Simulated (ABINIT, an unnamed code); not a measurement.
**TlCl (Fm-3m): G0W0 with ABINIT, start to end**

How does a plane-wave GW calculation on TlCl (Fm-3m) run from the first input to the gap?

Main program and level: ABINIT 10.8.3; LDA and many-body steps on it, plane waves.

## 1. Starting point

The structure is cubic, space group Fm-3m (No. 225). The conventional cell has a = 6.439 Å, b = 6.439 Å, c = 6.439 Å, α = 90.00°, β = 90.00°, γ = 90.00°. Nearest to Tl lie 6 Cl at 3.22 Å. Nearest to Cl lie 6 Tl at 3.22 Å. Farther neighbours and most contacts between anions are not listed.

The cell and positions are those that the Materials Project relaxed with its own functionals (PBE, PBE+U or r2SCAN), kept fixed. This is not the form that TlCl usually takes at ambient conditions. Spin-orbit coupling is left out unless a step names it.

## 2. Ground state

This step: ABINIT 10.8.3; DFT, LDA, plane waves, norm-conserving pseudopotentials.

The ground-state density comes first.

run.abi reads:

```
acell 3*1.0 Angstrom
rprim 
  0.000000000000 3.219550764400 3.219550764400
  3.219550764400 0.000000000000 3.219550764400
  3.219550764400 3.219550764400 0.000000000000
ntypat 2
znucl 81 17
natom 2
typat 1 2
xred 
  0.000000000000 0.000000000000 0.000000000000
  0.500000000000 0.500000000000 0.500000000000
pp_dirpath "pseudos"
pseudos "Tl.upf, Cl.upf"
ecut 27
ngkpt 6 6 6
nshiftk 1
shiftk 0 0 0
kptopt 1
chksymbreak 0
nband 15
occopt 1
tolvrs 1e-10
nstep 60
prtwf 0
optforces 0
optstress 0
indata_prefix "in"
outdata_prefix "out"
tmpdata_prefix "tmp"
```

Launch:

```bash
$ OMP_NUM_THREADS=1 mpirun -n 4 abinit run.abi > log
```

Numbers of over 12 decimals in the logs are rounded to 6 here.

The program printed:

```text
.Version 10.8.3 of ABINIT. v10.8.2 released Aug 2026.

 Symmetries : space group Fm -3 m (#225); Bravais cF (face-center cubic)
================================================================================
 Values of the parameters that define the memory need of the present run
     intxc =       0    ionmov =       0      iscf =       7    lmnmax =       6
     lnmax =       6     mgfft =      45  mpssoang =       3    mqgrid =    3001
     natom =       2  nloc_mem =       1    nspden =       1   nspinor =       1
    nsppol =       1      nsym =      48    n1xccc =    2501    ntypat =       2
    occopt =       1   xclevel =       1
-    mband =          15        mffmem =           1         mkmem =           4
       mpw =        3042          nfft =       91125          nkpt =          16
================================================================================
  Rough estimation (10% accuracy) of disk space for files :
================================================================================

--------------------------------------------------------------------------------
------------- Echo of variables that govern the present computation ------------
--------------------------------------------------------------------------------
 -outvars: echo values of preprocessed input variables --------
            acell      1.8897261259E+00  1.8897261259E+00  1.8897261259E+00 Bohr

      chksymbreak           0
             ecut      2.70000000E+01 Hartree
-          fftalg         312

              ixc       -1012
              kpt      0.00000000E+00  0.00000000E+00  0.00000000E+00
                       1.66666667E-01  0.00000000E+00  0.00000000E+00
                       3.33333333E-01  0.00000000E+00  0.00000000E+00
                       5.00000000E-01  0.00000000E+00  0.00000000E+00
                       1.66666667E-01  1.66666667E-01  0.00000000E+00
                       3.33333333E-01  1.66666667E-01  0.00000000E+00
                       5.00000000E-01  1.66666667E-01  0.00000000E+00
                      -3.33333333E-01  1.66666667E-01  0.00000000E+00
                      -1.66666667E-01  1.66666667E-01  0.00000000E+00
   [... 5 further rows ...]
                      -3.33333333E-01  3.33333333E-01  1.66666667E-01
                      -3.33333333E-01  5.00000000E-01  1.66666667E-01
         kptrlatt        6    0    0      0    6    0      0    0    6
          kptrlen      5.16250390E+01
P           mkmem           4
            natom           2
            nband          15
            ngfft          45      45      45
             nkpt          16
            nstep          60
             nsym          48
           ntypat           2
              occ      2.000000  2.000000  2.000000  2.000000  2.000000  2.000000
                       2.000000  2.000000  2.000000  2.000000  0.000000  0.000000
[...]
optforces           0
        optstress           0
            prtwf           0
            rprim      0.0000000000E+00  3.2195507644E+00  3.2195507644E+00
[...]
spgroup         225

           tolvrs      1.00000000E-10

             xred      0.0000000000E+00  0.0000000000E+00  0.0000000000E+00
[...]
znucl       81.00000   17.00000

================================================================================

 chkinp: Checking input parameters for consistency.

================================================================================
== DATASET  1 ==================================================================
-   mpi_nproc: 4, omp_nthreads: 1 (-1 if OMP is not activated)

--- !DatasetInfo
iteration_state: {dtset: 1, }
dimensions: {natom: 2, nkpt: 16, mband: 15, nsppol: 1, nspinor: 1, nspden: 1, mpw: 3042, }
cutoff_energies: {ecut:  27.0, pawecutdg:  -1.0, }
electrons: {nelect:   2.00000000E+01, charge:   0.00000000E+00, occopt:   1.00000000E+00, tsmear:   1.00000000E-02, }

 Real(R)+Recip(G) space primitive vectors, cartesian coordinates (Bohr,Bohr^-1):
 R(1)=  0.0000000  6.0840692  6.0840692  G(1)= -0.0821818  0.0821818  0.0821818
 R(2)=  6.0840692  0.0000000  6.0840692  G(2)=  0.0821818 -0.0821818  0.0821818
 R(3)=  6.0840692  6.0840692  0.0000000  G(3)=  0.0821818  0.0821818 -0.0821818
 Unit cell volume ucvol=  4.5041457E+02 bohr^3
 Angles (23,13,12)=  6.00000000E+01  6.00000000E+01  6.00000000E+01 degrees

 getcut: wavevector=  0.0000  0.0000  0.0000  ngfft=  45  45  45
         ecut(hartree)=     27.000   => boxcut(ratio)=   2.18623

--- Pseudopotential description ------------------------------------------------
- Tl Generated using ONCVPSP code by D. R. Hamann
- 81.00000  13.00000  180309                  znucl, zion, pspdat
12 -1012 2 -1 1936                            pspcod,pspxc,lmax,lloc,mmax
     nproj     2     2     2
  pspatm : epsatm=   37.12709760
         --- l  ekb(1:nproj) -->
[...]
pspatm: atomic psp has been read  and splines computed

- Cl Generated using ONCVPSP code by D. R. Hamann
- 17.00000   7.00000  180309                  znucl, zion, pspdat
12 -1012 2 -1 1016                            pspcod,pspxc,lmax,lloc,mmax
     nproj     2     2     2
  pspatm : epsatm=    8.88507506
         --- l  ekb(1:nproj) -->
[...]
2   -2.920207   -0.831515
 pspatm: atomic psp has been read  and splines computed

   9.20243453E+02                                ecore*ucvol(ha*bohr**3)
--------------------------------------------------------------------------------

_setup2: Arith. and geom. avg. npw (full set) are    3017.653    3017.622

================================================================================

--- !BeginCycle
iteration_state: {dtset: 1, }
solver: {iscf: 7, nstep: 60, nline: 4, wfoptalg: 0, }
tolerances: {tolvrs: 1.00E-10, }

     iter   Etot(hartree)      deltaE(h)  residm     vres2
 ETOT  1  -76.937186362632    -7.694E+01 2.826E-01 1.591E+02
 ETOT  2  -77.128535853969    -1.913E-01 5.781E-03 4.074E+01
 ETOT  3  -77.136908781628    -8.373E-03 2.854E-03 1.140E+00
 ETOT  4  -77.136959180516    -5.040E-05 1.793E-03 1.643E-01
 ETOT  5  -77.136991050668    -3.187E-05 2.934E-03 2.705E-02
 ETOT  6  -77.136993617076    -2.566E-06 1.038E-03 1.477E-03
 ETOT  7  -77.136993827241    -2.102E-07 1.014E-03 1.160E-05
 ETOT  8  -77.136993828955    -1.714E-09 3.277E-04 8.684E-08
 ETOT  9  -77.136993828968    -1.241E-11 2.047E-04 1.477E-09
 ETOT 10  -77.136993828969    -1.108E-12 1.424E-04 1.121E-12

 At SCF step   10       vres2   =  1.12E-12 < tolvrs=  1.00E-10 =>converged.

--- !ResultsGS
iteration_state: {dtset: 1, }
comment   : Summary of ground state results
lattice_vectors:
- [  0.0000000,   6.0840692,   6.0840692, ]
- [  6.0840692,   0.0000000,   6.0840692, ]
- [  6.0840692,   6.0840692,   0.0000000, ]
lattice_lengths: [   8.60417,    8.60417,    8.60417, ]
lattice_angles: [ 60.000,  60.000,  60.000, ] # degrees, (23, 13, 12)
lattice_volume:   4.5041457E+02
convergence: {deltae: -1.108E-12, res2:  1.121E-12, residm:  1.424E-04, diffor:  0.000E+00, }
etotal    :  -7.71369938E+01
entropy   :   0.00000000E+00
fermie    :   2.72499983E-02
cartesian_stress_tensor: null
pressure_GPa: null
xred      :
- [  0.0000E+00,   0.0000E+00,   0.0000E+00, Tl]
- [  5.0000E-01,   5.0000E-01,   5.0000E-01, Cl]
cartesian_forces: null
force_length_stats: {min: null, max: null, mean: null, }

 Integrated electronic density in atomic spheres:
 ------------------------------------------------
 Atom  Sphere_radius  Integrated_density
    1        2.00000          9.40347560
    2        2.00000          4.97353704
================================================================================

 ----iterations are completed or convergence reached----

 Mean square residual over all n,k,spin=   13.139E-07; max=  14.238E-05
 reduced coordinates (array xred) for    2 atoms
       0.000000000000      0.000000000000      0.000000000000
       0.500000000000      0.500000000000      0.500000000000
 rms dE/dt=  0.0000E+00; max dE/dt=  0.0000E+00; dE/dt below (all hartree)
    1       0.000000000000      0.000000000000      0.000000000000
    2       0.000000000000      0.000000000000      0.000000000000

 cartesian coordinates (angstrom) at end:
    1      0.000000     0.000000     0.000000
    2      3.219551     3.219551     3.219551
 length scales=  1.889726125908  1.889726125908  1.889726125908 bohr
              =  1.000000000000  1.000000000000  1.000000000000 angstroms
 prteigrs : about to open file out_EIG
 Fermi (or HOMO) energy (hartree) =   0.02725   Average Vxc (hartree)=  -0.32710
 Eigenvalues (hartree) for nkpt=  16  k points:
 kpt#   1, nband= 15, wtk=  0.00463, kpt=  0.0000  0.0000  0.0000 (reduced coord)
  -0.47681   -0.32898   -0.32898   -0.32898   -0.32841   -0.32841   -0.12553   -0.03867
  -0.03867   -0.03867    0.27549    0.27549    0.27549    0.34739    0.34739
 prteigrs : prtvol=0 or 1, do not print more k-points.

--- !EnergyTerms
iteration_state     : {dtset: 1, }
comment             : Components of total free energy in Hartree
kinetic             :  3.68725124958462E+01
hartree             :  1.61283319180495E+01
xc                  : -2.33552764280887E+01
Ewald energy        : -4.92199907318252E+01
psp_core            :  2.04310321435828E+00
local_psp           : -5.13298210399367E+01
non_local_psp       : -8.27585325737209E+00
total_energy        : -7.71369938289687E+01
total_energy_eV     : -2.09900453293392E+03
band_energy         : -4.72045867876844E+00

== END DATASET(S) ==============================================================
================================================================================

 -outvars: echo values of variables after computation  --------
           etotal     -7.7136993829E+01
            nband          15
             nkpt          16
          spgroup         225
 [... the other variables as echoed above ...]

 Calculation completed.
```

Wall time 17 s (4 MPI ranks of Arm Neoverse N1, shared host); peak memory 0.31 GiB; 69 s of CPU time.

This step gave:

- total energy: -2099.0045 eV
- gap: 2.176 eV
- k of the valence top: 0.5, 0, 0
- k of the conduction bottom: 0.5, 0, 0
- least direct gap: 2.176 eV

The gap is direct, at (0.500, 0.000, 0.000).

[end of part 1 of 3]

[Paths, hosts, dates, memory and timing lines, banners, echoed tables and standing remarks are left out of the program output.]

[Logs are printed without paths, hosts, clocks, repeated set-up lines and the standing remarks that a program may print on its own settings, such as how far it seeks lower states.]

[Runs of the session that timed out or met a known fault of the program may be left out.]

[Hosts, paths, dates, database ids (printed as entryN), source tags and the programs' standing remarks are cut or masked in the printed files.]

[G0W0 gaps are taken among the corrected bands and points alone; a level outside them can change the order at an edge.]

[Where the unnamed code stands beside ABINIT at settings called matched, ABINIT's density can come from a denser mesh and the files from another edition; pairs whose starting gaps differed by over 0.03 eV were left out, so agreement reads better than it is.]
